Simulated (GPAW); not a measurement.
# Ge: what the settings do to the optical spectrum

How far do the settings move the optical read-outs of Ge?

Calculated with GPAW 26.7.0; DFT, PBE, plane-wave PAW (GPAW data sets), scalar-relativistic, RPA, optical limit.

### Step 1. The structure

It takes space group Fd-3m (No. 227, cubic). The conventional cell has a = 5.658 Å, b = 5.658 Å, c = 5.658 Å, α = 90.00°, β = 90.00°, γ = 90.00°. Ge has 4 Ge at 2.45 Å nearest.

Structure file:

```cif
data_structure
_symmetry_space_group_name_H-M 'Fd-3m:1'
_symmetry_Int_Tables_number 227
_cell_length_a 5.6578
_cell_length_b 5.6578
_cell_length_c 5.6578
_cell_angle_alpha 90.000
_cell_angle_beta 90.000
_cell_angle_gamma 90.000
_cell_volume 181.11
loop_
_atom_site_label
_atom_site_type_symbol
_atom_site_symmetry_multiplicity
_atom_site_Wyckoff_symbol
_atom_site_fract_x
_atom_site_fract_y
_atom_site_fract_z
_atom_site_occupancy
Ge1 Ge 8 a 0.25000 0.25000 0.25000 1
```

### Step 2. Bands for the response

At the fixed density, many empty bands are solved on the mesh of the response, since the spectrum sums over them.

This step: DFT, PBE, plane-wave PAW (GPAW data sets), scalar-relativistic, bands at fixed density (GPAW 26.7.0).

File nscf.py:

```python
from ase.dft.bandgap import bandgap
from gpaw import GPAW, FermiDirac

calc = GPAW('gs.gpw').fixed_density(kpts={'size': (13, 13, 13), 'gamma': True}, nbands=37, convergence={'bands': 31},
                                    occupations=FermiDirac(0.05), txt='nscf.txt')
print('gap (eV)', bandgap(calc, output=None)[0])
print('direct gap (eV)', bandgap(calc, direct=True, output=None)[0])
print('top band over the Fermi level (eV)', min(calc.get_eigenvalues(kpt=k)[30] for k in range(len(calc.get_ibz_k_points()))) - calc.get_fermi_level())
calc.write('full.gpw', mode='all')
```

Run with:

```sh
$ OMP_NUM_THREADS=1 python nscf.py
```

Numbers of over 12 decimals in the logs are rounded to 6 here.

The log of the run:

```text
Diagonalizing LCAO Hamiltonian
Converting LCAO to pw mode
convergence criteria:
- Maximum integral of absolute [eigenst]ate change: 4e-08 eV^2 / valence electron
maximum number of iterations: 150

SCF iterations
|iter     |      energy | eigst |  dens |
|iter:   1||             | +3.76 |       |
|iter:   2||             | +2.19 |       |
|iter:   3||             | +0.40 |       |
[...]
|iter:   9||             | -6.31 |       |
|iter:  10||             | -7.00 |       |
|iter:  11||             | -7.52c|       |
SCF steps: 11
  __  _  _
 | _ |_)|_||  |
 |__||  | ||/\| - 26.7.0

Versions:
  Python: 3.12.14
  ASE:    3.29.0
  Numpy:  2.5.5
  Scipy:  1.18.1
  Libxc:  7.0.0

Input parameters:
  mode=PW(ecut=550.0),
  convergence={'bands': 31},
  gpts=array([24, 24, 24]),
  kpts=MonkhorstPack(size=(13, 13, 13), gamma=True),
  maxiter=150,
  nbands=37,
  occupations=Occupations(name='fermi-dirac', width=0.05, fixmagmom=False),
  parallel={},
  xc=XC(name='PBE')

--- standard output ---
gap (eV) 0.090591
direct gap (eV) 0.090591
top band over the Fermi level (eV) 30.705961
```

It took 96 s on 1 thread of Arm Neoverse V1, shared host; peak memory 0.22 GiB.

### Step 3. Dielectric function, RPA

Transitions between filled and empty bands, summed over the zone, give the optical response, so mesh, band count and broadening shape it.

The induced potential is part of this response.

This step: DFT, PBE, plane-wave PAW (GPAW data sets), scalar-relativistic, RPA, optical limit (GPAW 26.7.0).

File df.py:

```python
from gpaw.response.df import DielectricFunction

df = DielectricFunction('full.gpw', frequencies={'type': 'nonlinear', 'domega0': 0.03, 'omega2': 8},
                        ecut=70,
                        eta=0.12,
                        nbands=31,
                        rate=0.1,
                        txt='df.txt')
for direction in ['x']:
    df.get_dielectric_function(xc='RPA', direction=direction, filename=f'df_{direction}.csv')
```

Run with:

```sh
$ OMP_NUM_THREADS=1 python df.py
```

The log of the run:

```text
Using integrator: PointIntegrator
NonLinearFrequencyDescriptor(from 0.000 to 47.973 eV, 460 points)
Nonperiodic BCs:  [False False False]
Using integrator: PointIntegrator
NonLinearFrequencyDescriptor(from 0.000 to 47.973 eV, 460 points)
Nonperiodic BCs:  [False False False]
Using integrator: PointIntegrator

Calculating chi0 body with:
    Ground state adapter containing:
    Number of spins: 1
    Number of kpoints: 2197
    Number of irreducible kpoints: 84
    Number of completely occupied states: 1
    Number of partially occupied states: 5

[...]
Integral kind: spectral function wings

Calculating drude chi0 with:
    Number of frequency points:460
    Plasma frequency decay rate: 0.1 eV

    Ground state adapter containing:
    Number of spins: 1
    Number of kpoints: 2197
    Number of irreducible kpoints: 84
    Number of completely occupied states: 1
    Number of partially occupied states: 5

Symmetries of q_c:
    Direct symmetries (Uq -> q): 24
    Indirect symmetries (TUq -> q): 24
In total 48 allowed symmetries.

84 groups of equivalent kpoints. 96.176604% reduction.

Integral kind: intraband
Plasma frequency:
[[0.24+0.j 0.  -0.j 0.  +0.j]
 [0.  -0.j 0.24+0.j 0.  -0.j]
 [0.  -0.j 0.  -0.j 0.24+0.j]]
```

Run time: 13 s. Hardware: 1 thread; peak memory 0.24 GiB.

The Im ε, E ∥ x has structure finer than the step of the table below, so its rows give means over 0.5 eV, whole bins alone (the curve runs from 0.305 to 14.0 eV). Peaks (eV: height): 1.59: 26.5, 3.81: 26.3, 4.47: 19.9.

Sum at mesh points, not converged in k. Im ε, E ∥ x against photon energy; means over each step:

| photon energy (eV) | Im ε, E ∥ x |
| --- | --- |
| 1.0 | 6.01 |
| 1.5 | 17.0 |
| 2.0 | 13.7 |
| 2.5 | 12.9 |
| 3.0 | 16.3 |
| 3.5 | 19.9 |
| 4.0 | 19.5 |
| 4.5 | 16.7 |
| 5.0 | 9.84 |
| 5.5 | 6.48 |
| 6.0 | 6.82 |
| 6.5 | 3.95 |
| 7.0 | 2.64 |
| 7.5 | 2.26 |
| 8.0 | 2.25 |
| 8.5 | 1.81 |
| 9.0 | 1.59 |
| 9.5 | 1.21 |
| 10.0 | 1.25 |
| 10.5 | 0.935 |
| 11.0 | 0.894 |
| 11.5 | 0.742 |
| 12.0 | 0.612 |
| 12.5 | 0.570 |
| 13.0 | 0.487 |
| 13.5 | 0.447 |

### Step 4. ALDA kernel with scissors of 2 eV

ALDA on top of RPA lets exchange and correlation respond too.

This step: DFT, PBE, plane-wave PAW (GPAW data sets), scalar-relativistic, linear-response TDDFT with the ALDA kernel, optical limit (GPAW 26.7.0).

Changes to df.py since step 3:

```diff
@@ -7,4 +7,5 @@
                         rate=0.1,
+                        eshift=2,
                         txt='df.txt')
 for direction in ['x']:
-    df.get_dielectric_function(xc='RPA', direction=direction, filename=f'df_{direction}.csv')
+    df.get_dielectric_function(xc='ALDA', direction=direction, filename=f'df_{direction}.csv')
```

Run with:

```sh
$ OMP_NUM_THREADS=1 python df.py
```

The log of the run:

```text
Using integrator: PointIntegrator
NonLinearFrequencyDescriptor(from 0.000 to 47.973 eV, 460 points)
Nonperiodic BCs:  [False False False]

--- standard output ---
[traceback left out]
AssertionError: A rigid energy shift cannot be applied to the conduction bands if there is no band gap
```

Run time: 1.3 s. Hardware: 1 thread; peak memory 0.12 GiB.

The run ended with an error.

The program's message: “AssertionError: A rigid energy shift cannot be applied to the conduction bands if there is no band gap”

### Step 5. Results

The carriers' damping of 0.1 eV is typed, not computed; it shapes the response at the lowest energies. The gap is so small that the smearing puts carriers across it; at a true gap they would be absent, and excitons are missing too. GPAW's carrier term has the form −ωp²/(ω + i·rate)², which damps like twice the rate and fails at low energy, so the curves leave the lowest energies out. In the base run the sum runs over mesh points 0.15 Å⁻¹ apart with no interpolation, so peaks are partly noise of the mesh, and the Drude plasma energy, a sum over the Fermi surface, isn't converged. Besides steps told in other documents, this task had 10 steps that the program refused or didn't finish; those not told in a step above aren't shown.

[Machine, clock and banner lines and Python warnings are left out of the logs.]

[Logs are printed without paths, hosts, clocks, repeated set-up lines and the standing remarks that a program may print on its own settings, such as how far it seeks lower states.]

[Hosts, paths, dates, database ids (printed as entryN), source tags and the programs' standing remarks are cut or masked in the printed files.]
